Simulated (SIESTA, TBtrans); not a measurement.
# Green-function transport: point contact of two Ag(111) tips, apexes (Ag and Ag) 2.78 Å apart as built, 3 x 3 cell, first of a series, part 2 of 4

The experiment to be met: in break junctions of the monovalent metals, Ag among them, the last plateau before tunnelling lies close to 1 G0 and is taken as a one-atom contact (Quantum properties of atomic-sized conductors (review, 2002), arXiv cond-mat/0208239). Aim: the trend of the conductance over a series that starts from point contact of two Ag(111) tips, apexes (Ag and Ag) 2.78 Å apart as built, 3 x 3 cell. The current runs along the third cell vector; the first and last atoms are layers of the leads.

SIESTA 5.4.2 and TBtrans 5.4.2; PBE, numerical atomic orbitals (SZP), PseudoDojo norm-conserving files converted to PSML; Green functions with half-infinite leads (the session's first sound run).

So far. Step 2 (Bulk run of the lead): SIESTA lists orbital radii in bohr. The longest on the lead's atoms, 6.90 bohr, is 3.65 Å, so two such orbitals overlap up to 7.30 Å; the nearest atoms of layers two apart are 9.73 Å apart. The projectors of the pseudopotentials let the Hamiltonian reach a little farther than the overlap. Step 3 (Self-consistent junction, 0 V, case apex distance 2.78 …): This run is periodic; the leads' self-energies come in only at the next step.

### Step 4. Transmission at zero bias, case apex distance 2.78 Å

This step: PBE, numerical atomic orbitals (SZP), PseudoDojo norm-conserving files converted to PSML; Hamiltonian of the periodic cell between leads' self-energies (TBtrans 5.4.2).

T(E) comes from the Green function of the saved Hamiltonian with both leads attached, energy by energy.

Contents of TBT.fdf:

```
TS.Voltage 0 eV
TBT.HS DEV.TSHS
%block TBT.k
  4 0 0 0.0
  0 4 0 0.0
  0 0 1 0.0
%endblock TBT.k
%block TBT.Contour.line
  from -1.02 eV to 1.02 eV
  delta 0.04 eV
  method mid-rule
%endblock TBT.Contour.line
TBT.T.Bulk true
TBT.DOS.Gf true
TBT.T.Eig 3
TBT.Elecs.Eta 0.0001 eV
%include DEV.fdf
```

Run with:

```console
OMP_NUM_THREADS=1 mpirun -n 8 tbtrans TBT.fdf > s0.tbt0.out
```

Output:

```text
[set-up: chosen lines alone; mixer, timer, moment and ruler lines and repeats of a warning are left out throughout]
                           *  WELCOME TO TBtrans  *
reinit: Reading from file TBT.fdf
reinit: System Label: DEV
tbt: Number of transport k-points = 10
tbt: Electronic temperature (reference)             =  300.0000 K
tbt: No applied bias
tbt:           >> Electrodes <<
tbt: >> Left
tbt:   Chemical shift                               =    0.000000 eV
tbt:   Electronic temperature                       =  300.000000 K
tbt:   Electrode self-energy imaginary Eta          =  0.1000E-03 eV
tbt: >> Right
tbt:   Chemical shift                               =    0.000000 eV
tbt:   Electronic temperature                       =  300.000000 K
tbt:   Electrode self-energy imaginary Eta          =  0.1000E-03 eV
ts:              >> TBtrans contour <<
 Left principal cell is perfect!
 Right principal cell is perfect!
Region (17): [A]-device
  [ 28 -- 44 ]
  [ 1 -- 27 ]
  [ 28 -- 31 ]
  [ 45 -- 71 ]
  [ 32 -- 44 ]
Region (2): [TRI] device region
tbt: [memory] sum of electrode and sparse: 19.691 MB
tbt: Estimated file size of DEV.TBT.nc: 1.818 MB
[...]
Currents (ensure entire Fermi function window):
Left -> Right, V [V] / I [A]:  0.00000     V /  0.00000     A
Left -> Right, V [V] / P [W]:  0.00000     V /  0.00000     W
```

Wall time 5.6 min (8 MPI ranks of Intel Xeon at 2.70GHz, shared host); peak memory 0.74 GiB.

This step gave:

* transmission at the Fermi level: 0.9522
* open channels of the lead: 7.685
* conductance: 0.9519 G₀
* thermopower: -0.7065 μV/K

One spin. Transmission against energy, zero at the Fermi level:

```
energy (eV)  transmission
     -1.000         0.623
     -0.920         0.637
     -0.880         0.674
     -0.800         0.748
     -0.720         0.811
     -0.640         0.860
     -0.600         0.880
     -0.520         0.914
     -0.440         0.942
     -0.360         0.961
     -0.320         0.965
     -0.240         0.970
     -0.160         0.939
     -0.120         0.940
     -0.040         0.948
      0.000         0.952
      0.040         0.956
      0.120         0.961
      0.160         0.961
      0.240         0.953
      0.320         0.859
      0.360         0.891
      0.440         0.948
      0.520         0.985
      0.600         0.999
      0.640         0.994
      0.720         0.978
      0.800         0.968
      0.880         0.971
      0.920         0.983
      1.000          1.08
```

At the mean Fermi level; k in fractions of b1, b2. Transmission by k:

```
   k1         k2  weight       t
-0.25  -5.91e-18   0.125  0.9874
    0          0  0.0625  0.2996
  0.5   1.18e-17  0.0625   1.005
-0.25       0.25   0.125  0.9997
    0       0.25   0.125  0.9874
 0.25       0.25   0.125  0.9874
  0.5       0.25   0.125  0.9997
-0.25        0.5   0.125  0.9997
    0        0.5  0.0625   1.005
  0.5        0.5  0.0625   1.005
```

One spin. The open channels of the lead by energy, zero at the Fermi level:

```
energy (eV)  open channels of the lead
     -1.000                       5.69
     -0.960                       5.69
     -0.880                       5.69
     -0.840                       5.69
     -0.800                       5.69
     -0.720                       5.69
     -0.680                       5.69
     -0.640                       5.69
     -0.560                       6.06
     -0.520                       6.06
     -0.440                       6.81
     -0.400                       6.81
     -0.360                       6.81
     -0.280                       7.56
     -0.240                       7.56
     -0.200                       7.56
     -0.120                       7.69
     -0.080                       7.69
     -0.040                       7.69
      0.000                       7.69
      0.040                       7.69
      0.080                       7.69
      0.120                       7.69
      0.200                       7.69
      0.240                       7.69
      0.280                       7.69
      0.360                       7.31
      0.400                       7.31
      0.440                       7.31
      0.520                       7.31
      0.560                       7.31
      0.640                       7.31
      0.680                       7.31
      0.720                       7.31
      0.800                       7.31
      0.840                       7.31
      0.880                       7.31
      0.960                       7.31
      1.000                       7.31
```

The eigenchannel transmission by energy, zero at the Fermi level:

```
energy (eV)  channel 1  channel 2  channel 3
     -1.000      0.623     2.4e-4     6.2e-5
     -0.920      0.637     3.0e-4     6.1e-5
     -0.800      0.748     3.4e-4     8.1e-5
     -0.720      0.810     4.7e-4     1.1e-4
     -0.600      0.879     9.7e-4     2.5e-4
     -0.520      0.912    0.00151     4.8e-4
     -0.440      0.939    0.00204     5.0e-4
     -0.320      0.962    0.00243     7.3e-4
     -0.240      0.966    0.00278     9.8e-4
     -0.160      0.935    0.00312    0.00136
     -0.040      0.941    0.00460    0.00245
      0.000      0.944    0.00539    0.00303
      0.040      0.946    0.00654    0.00368
      0.160      0.942     0.0141    0.00565
      0.240      0.922     0.0232    0.00754
      0.320      0.825     0.0230     0.0107
      0.440      0.901     0.0327     0.0144
      0.520      0.916     0.0509     0.0182
      0.600      0.908     0.0688     0.0225
      0.720      0.885     0.0625     0.0303
      0.800      0.872     0.0611     0.0347
      0.920      0.859     0.0732     0.0502
      1.000      0.869      0.125     0.0865
```

The conductance is 0.952 G0. At the Fermi level one eigenchannel carries it, with T = 0.94 (means over the transverse mesh). By hand: With G0 = 2e²/h = 77.48 µS, G = 0.952 × 77.48 µS = 73.8 µS, a resistance of 13.6 kΩ a cell. Mott's formula S = −(π²k²T/3e) d ln T/dE has the factor 7.33 µV/K × eV at 300 K; T(−0.05 eV) = 0.9466 and T(+0.05 eV) = 0.9570 give a slope of 0.109 per eV and S ≈ -0.798 µV/K, against -0.707 from the full integral.

### Step 5. Self-consistent junction, 0 V, case apex distance 2.93 Å

This step: PBE, numerical atomic orbitals (SZP), PseudoDojo norm-conserving files converted to PSML; periodic run of the junction (SIESTA 5.4.2).

Changed here: apex distance 2.93 Å.

Contents of DEV.fdf:

```
SystemLabel DEV
NumberOfAtoms 71
NumberOfSpecies 1
%block ChemicalSpeciesLabel
  1 47 Ag
%endblock ChemicalSpeciesLabel
LatticeConstant 1.0 Ang
%block LatticeVectors
  8.803479 0.000000 0.000000
  4.401740 7.624037 0.000000
  0.000000 0.000000 26.650436
%endblock LatticeVectors
AtomicCoordinatesFormat Ang
%block AtomicCoordinatesAndAtomicSpecies
  0.000000 0.000000 1.198002 1
  1.467247 2.541346 1.198002 1
  2.934493 5.082691 1.198002 1
  2.934493 0.000000 1.198002 1
  4.401740 2.541346 1.198002 1
  5.868986 5.082691 1.198002 1
  5.868986 0.000000 1.198002 1
  7.336233 2.541346 1.198002 1
  8.803479 5.082691 1.198002 1
  1.467247 0.847115 3.594005 1
  2.934493 3.388461 3.594005 1
  4.401740 5.929806 3.594005 1
  4.401740 0.847115 3.594005 1
  5.868986 3.388461 3.594005 1
  7.336233 5.929806 3.594005 1
  7.336233 0.847115 3.594005 1
  8.803479 3.388461 3.594005 1
  10.270726 5.929806 3.594005 1
  2.934493 1.694230 5.990009 1
  4.401740 4.235576 5.990009 1
  5.868986 6.776922 5.990009 1
  5.868986 1.694230 5.990009 1
  7.336233 4.235576 5.990009 1
  8.803479 6.776922 5.990009 1
  8.803479 1.694230 5.990009 1
  10.270726 4.235576 5.990009 1
  11.737973 6.776922 5.990009 1
  4.401740 2.541346 8.386013 1
  7.336233 2.541346 8.386013 1
  5.868986 5.082691 8.386013 1
  5.868986 3.388461 10.662216 1
  5.868986 3.388461 13.592216 1
  4.401740 2.541346 15.868420 1
  7.336233 2.541346 15.868420 1
  5.868986 5.082691 15.868420 1
  2.934493 1.694230 18.264423 1
  4.401740 4.235576 18.264423 1
  5.868986 6.776922 18.264423 1
  5.868986 1.694230 18.264423 1
  7.336233 4.235576 18.264423 1
  8.803479 6.776922 18.264423 1
  8.803479 1.694230 18.264423 1
  10.270726 4.235576 18.264423 1
  11.737973 6.776922 18.264423 1
  0.000000 0.000000 20.660427 1
  1.467247 2.541346 20.660427 1
  2.934493 5.082691 20.660427 1
  2.934493 0.000000 20.660427 1
  4.401740 2.541346 20.660427 1
  5.868986 5.082691 20.660427 1
  5.868986 0.000000 20.660427 1
  7.336233 2.541346 20.660427 1
  8.803479 5.082691 20.660427 1
  1.467247 0.847115 23.056430 1
  2.934493 3.388461 23.056430 1
  4.401740 5.929806 23.056430 1
  4.401740 0.847115 23.056430 1
  5.868986 3.388461 23.056430 1
  7.336233 5.929806 23.056430 1
  7.336233 0.847115 23.056430 1
  8.803479 3.388461 23.056430 1
  10.270726 5.929806 23.056430 1
  2.934493 1.694230 25.452434 1
  4.401740 4.235576 25.452434 1
  5.868986 6.776922 25.452434 1
  5.868986 1.694230 25.452434 1
  7.336233 4.235576 25.452434 1
  8.803479 6.776922 25.452434 1
  8.803479 1.694230 25.452434 1
  10.270726 4.235576 25.452434 1
  11.737973 6.776922 25.452434 1
%endblock AtomicCoordinatesAndAtomicSpecies
XC.Functional GGA
XC.Authors PBE
PAO.BasisSize SZP
PAO.EnergyShift 0.01 Ry
PAO.SplitNorm 0.15
Mesh.Cutoff 300 Ry
ElectronicTemperature 300 K
Spin non-polarized
MaxSCFIterations 200
SCF.MustConverge true
SCF.DM.Tolerance 0.0001
SCF.H.Tolerance 0.001 eV
SCF.Mixer.Method Pulay
SCF.Mixer.Weight 0.05
SCF.Mixer.History 10
WriteMullikenPop 1
%block kgrid.MonkhorstPack
  4 0 0 0.0
  0 4 0 0.0
  0 0 2 0.0
%endblock kgrid.MonkhorstPack
%block TS.Elecs
  Left
  Right
%endblock TS.Elecs
%block TS.Elec.Left
  HS ELEC.TSHS
  DM-init bulk
  chemical-potential Left
  semi-inf-direction -A3
  electrode-position 1
  bulk true
  Eta 0.0001 eV
  Out-of-core false
  tbt.Out-of-core false
%endblock TS.Elec.Left
%block TS.Elec.Right
  HS ELEC.TSHS
  DM-init bulk
  chemical-potential Right
  semi-inf-direction +A3
  electrode-position end -1
  bulk true
  Eta 0.0001 eV
  Out-of-core false
  tbt.Out-of-core false
%endblock TS.Elec.Right
%block TS.ChemPots
  Left
  Right
%endblock TS.ChemPots
%block TS.ChemPot.Left
  mu V/2
  contour.eq
    begin
      C-Left
      T-Left
    end
%endblock TS.ChemPot.Left
%block TS.Contour.C-Left
  part circle
  from -110.0 eV + V/2 to -10 kT + V/2
  points 40
  method g-legendre
%endblock TS.Contour.C-Left
%block TS.Contour.T-Left
  part tail
  from prev to inf
  points 10
  method g-fermi
%endblock TS.Contour.T-Left
%block TS.ChemPot.Right
  mu -V/2
  contour.eq
    begin
      C-Right
      T-Right
    end
%endblock TS.ChemPot.Right
%block TS.Contour.C-Right
  part circle
  from -110.0 eV - V/2 to -10 kT - V/2
  points 40
  method g-legendre
%endblock TS.Contour.C-Right
%block TS.Contour.T-Right
  part tail
  from prev to inf
  points 10
  method g-fermi
%endblock TS.Contour.T-Right
TS.Elecs.Neglect.Principal true
TS.Contours.Eq.Pole 2.5 eV
%block TS.Contours.nEq
  neq
%endblock TS.Contours.nEq
%block TS.Contour.nEq.neq
  part line
  from -|V|/2 - 5 kT to |V|/2 + 5 kT
  delta 0.02 eV
  method mid-rule
%endblock TS.Contour.nEq.neq
SaveElectrostaticPotential true
DM.UseSaveDM true
SolutionMethod diagon
TS.HS.Save true
```

Run with:

```console
OMP_NUM_THREADS=1 mpirun -n 8 siesta DEV.fdf > s1.scf0.out
```

Output:

```text
[...]
initatomlists: Number of atoms, orbitals, and projectors:     71   923  1278
siesta: k-grid: Number of k-points = 23
Attempting to read DM from file... Failed...
InitMesh: MESH = 80 x 80 x 288 = 1843200
[...]
iscf     Eharris(eV)        E_KS(eV)     FreeEng(eV)     dDmax    Ef(eV) dHmax(eV)
[...]
scf:   19  -299382.798761  -299382.798753  -299382.846294  0.000037 -2.543629  0.002756
   scf:   20  -299382.798766  -299382.798760  -299382.846296  0.000021 -2.543816  0.001815
   scf:   21  -299382.798766  -299382.798763  -299382.846297  0.000022 -2.543990  0.001129
   scf:   22  -299382.798771  -299382.798767  -299382.846297  0.000016 -2.544133  0.000679
[...]
SCF Convergence by DM+H criterion
max |DM_out - DM_in|         :     0.0000158141
max |H_out - H_in|      (eV) :     0.0006787553
SCF cycle converged after 22 iterations
siesta:         Total = -299382.798767
siesta:         Fermi =      -2.544133
dhscf: Vacuum level (max, mean) =    1.155832    0.945020 eV
Job completed
```

Wall time 7.6 min (8 MPI ranks); peak memory 2 GiB.

Counted from each run's Fermi level, the end layer's on-site energies lie 0.17 eV from those of the bulk electrode, which is much: features of T(E) can be displaced by as much.

### Step 6. Transmission at zero bias, case apex distance 2.93 Å

This step: PBE, numerical atomic orbitals (SZP), PseudoDojo norm-conserving files converted to PSML; Hamiltonian of the periodic cell between leads' self-energies (TBtrans 5.4.2).

TBT.fdf is that of step 4.

Run with:

```console
OMP_NUM_THREADS=1 mpirun -n 8 tbtrans TBT.fdf > s1.tbt0.out
```

Output:

```text
[set-up: chosen lines alone; mixer, timer, moment and ruler lines and repeats of a warning are left out throughout]
                           *  WELCOME TO TBtrans  *
reinit: Reading from file TBT.fdf
reinit: System Label: DEV
tbt: Number of transport k-points = 10
tbt: Electronic temperature (reference)             =  300.0000 K
tbt: No applied bias
tbt:           >> Electrodes <<
tbt: >> Left
tbt:   Chemical shift                               =    0.000000 eV
tbt:   Electronic temperature                       =  300.000000 K
[...]
tbt:   Electronic temperature                       =  300.000000 K
tbt:   Electrode self-energy imaginary Eta          =  0.1000E-03 eV
ts:              >> TBtrans contour <<
 Left principal cell is perfect!
 Right principal cell is perfect!
Region (17): [A]-device
  [ 28 -- 44 ]
  [ 1 -- 27 ]
  [ 28 -- 31 ]
  [ 45 -- 71 ]
  [ 32 -- 44 ]
Region (2): [TRI] device region
tbt: [memory] sum of electrode and sparse: 19.690 MB
tbt: Estimated file size of DEV.TBT.nc: 1.818 MB
[...]
Currents (ensure entire Fermi function window):
Left -> Right, V [V] / I [A]:  0.00000     V /  0.00000     A
Left -> Right, V [V] / P [W]:  0.00000     V /  0.00000     W
```

Elapsed: 4.9 min, on 8 MPI ranks; peak memory 0.74 GiB.

One spin. Transmission against energy, zero at the Fermi level:

energy (eV), transmission and a bar from the least value:
```
   -1.000       0.53 
   -0.920       0.55 #
   -0.800       0.66 ########
   -0.720       0.73 ############
   -0.600       0.81 #################
   -0.520       0.85 ####################
   -0.440       0.89 ######################
   -0.320       0.93 ########################
   -0.240       0.94 #########################
   -0.160       0.92 #######################
   -0.040       0.93 ########################
    0.000       0.93 #########################
    0.040       0.94 #########################
    0.160       0.95 #########################
    0.240       0.94 #########################
    0.320       0.84 ###################
    0.440       0.92 ########################
    0.520       0.94 #########################
    0.600       0.95 ##########################
    0.720       0.93 #########################
    0.800       0.92 ########################
    0.920       0.93 #########################
    1.000       1.02 ##############################
```

The conductance is 0.934 G0, 1.9 % under that of the case apex distance 2.78 Å. At the Fermi level one eigenchannel carries it, with T = 0.93 (means over the transverse mesh).

### Step 7. Self-consistent junction, 0 V, case apex distance 3.33 Å

This step: PBE, numerical atomic orbitals (SZP), PseudoDojo norm-conserving files converted to PSML; periodic run of the junction (SIESTA 5.4.2).

Changed here: apex distance 3.33 Å.

Edit DEV.fdf of step 5 so:

```diff
@@ -10,3 +10,3 @@
   4.401740 7.624037 0.000000
-  0.000000 0.000000 26.650436
+  0.000000 0.000000 27.050436
 %endblock LatticeVectors
@@ -45,42 +45,42 @@
   5.868986 3.388461 10.662216 1
-  5.868986 3.388461 13.592216 1
-  4.401740 2.541346 15.868420 1
-  7.336233 2.541346 15.868420 1
-  5.868986 5.082691 15.868420 1
-  2.934493 1.694230 18.264423 1
-  4.401740 4.235576 18.264423 1
-  5.868986 6.776922 18.264423 1
-  5.868986 1.694230 18.264423 1
-  7.336233 4.235576 18.264423 1
-  8.803479 6.776922 18.264423 1
-  8.803479 1.694230 18.264423 1
-  10.270726 4.235576 18.264423 1
-  11.737973 6.776922 18.264423 1
-  0.000000 0.000000 20.660427 1
-  1.467247 2.541346 20.660427 1
-  2.934493 5.082691 20.660427 1
-  2.934493 0.000000 20.660427 1
-  4.401740 2.541346 20.660427 1
-  5.868986 5.082691 20.660427 1
-  5.868986 0.000000 20.660427 1
-  7.336233 2.541346 20.660427 1
-  8.803479 5.082691 20.660427 1
-  1.467247 0.847115 23.056430 1
-  2.934493 3.388461 23.056430 1
-  4.401740 5.929806 23.056430 1
-  4.401740 0.847115 23.056430 1
-  5.868986 3.388461 23.056430 1
-  7.336233 5.929806 23.056430 1
-  7.336233 0.847115 23.056430 1
-  8.803479 3.388461 23.056430 1
-  10.270726 5.929806 23.056430 1
-  2.934493 1.694230 25.452434 1
-  4.401740 4.235576 25.452434 1
-  5.868986 6.776922 25.452434 1
-  5.868986 1.694230 25.452434 1
-  7.336233 4.235576 25.452434 1
-  8.803479 6.776922 25.452434 1
-  8.803479 1.694230 25.452434 1
-  10.270726 4.235576 25.452434 1
-  11.737973 6.776922 25.452434 1
+  5.868986 3.388461 13.992216 1
+  4.401740 2.541346 16.268420 1
+  7.336233 2.541346 16.268420 1
+  5.868986 5.082691 16.268420 1
+  2.934493 1.694230 18.664423 1
+  4.401740 4.235576 18.664423 1
+  5.868986 6.776922 18.664423 1
+  5.868986 1.694230 18.664423 1
+  7.336233 4.235576 18.664423 1
+  8.803479 6.776922 18.664423 1
+  8.803479 1.694230 18.664423 1
+  10.270726 4.235576 18.664423 1
+  11.737973 6.776922 18.664423 1
+  0.000000 0.000000 21.060427 1
+  1.467247 2.541346 21.060427 1
+  2.934493 5.082691 21.060427 1
+  2.934493 0.000000 21.060427 1
+  4.401740 2.541346 21.060427 1
+  5.868986 5.082691 21.060427 1
+  5.868986 0.000000 21.060427 1
+  7.336233 2.541346 21.060427 1
+  8.803479 5.082691 21.060427 1
+  1.467247 0.847115 23.456430 1
+  2.934493 3.388461 23.456430 1
+  4.401740 5.929806 23.456430 1
+  4.401740 0.847115 23.456430 1
+  5.868986 3.388461 23.456430 1
+  7.336233 5.929806 23.456430 1
+  7.336233 0.847115 23.456430 1
+  8.803479 3.388461 23.456430 1
+  10.270726 5.929806 23.456430 1
+  2.934493 1.694230 25.852434 1
+  4.401740 4.235576 25.852434 1
+  5.868986 6.776922 25.852434 1
+  5.868986 1.694230 25.852434 1
+  7.336233 4.235576 25.852434 1
+  8.803479 6.776922 25.852434 1
+  8.803479 1.694230 25.852434 1
+  10.270726 4.235576 25.852434 1
+  11.737973 6.776922 25.852434 1
 %endblock AtomicCoordinatesAndAtomicSpecies
```

Run with:

```console
OMP_NUM_THREADS=1 mpirun -n 8 siesta DEV.fdf > s2.scf0.out
```

Output:

```text
[...]
initatomlists: Number of atoms, orbitals, and projectors:     71   923  1278
siesta: k-grid: Number of k-points = 23
Attempting to read DM from file... Failed...
InitMesh: MESH = 80 x 80 x 288 = 1843200
[...]
iscf     Eharris(eV)        E_KS(eV)     FreeEng(eV)     dDmax    Ef(eV) dHmax(eV)
[...]
scf:   19  -299382.433154  -299382.433108  -299382.482514  0.000132 -2.542228  0.001502
   scf:   20  -299382.433115  -299382.433112  -299382.482515  0.000012 -2.542335  0.001598
   scf:   21  -299382.433129  -299382.433121  -299382.482517  0.000023 -2.542527  0.001184
   scf:   22  -299382.433134  -299382.433127  -299382.482517  0.000016 -2.542704  0.000563
[...]
SCF Convergence by DM+H criterion
max |DM_out - DM_in|         :     0.0000156908
max |H_out - H_in|      (eV) :     0.0005625400
SCF cycle converged after 22 iterations
siesta:         Total = -299382.433127
siesta:         Fermi =      -2.542704
dhscf: Vacuum level (max, mean) =    1.132463    0.881239 eV
Job completed
```

The job ended after 7 min (8 MPI ranks; peak memory 2 GiB).

Counted from each run's Fermi level, the end layer's on-site energies lie 0.17 eV from those of the bulk electrode, which is much: features of T(E) can be displaced by as much.

(Part 2 of 4 ends here.)

[Logs are printed without paths, hosts, clocks, repeated set-up lines and the standing remarks that a program may print on its own settings, such as how far it seeks lower states.]

[Hosts, paths, dates, database ids (printed as entryN), source tags and the programs' standing remarks are cut or masked in the printed files.]

[The hand estimate by Mott's formula is printed only where it lies within 25 % of the full integral.]
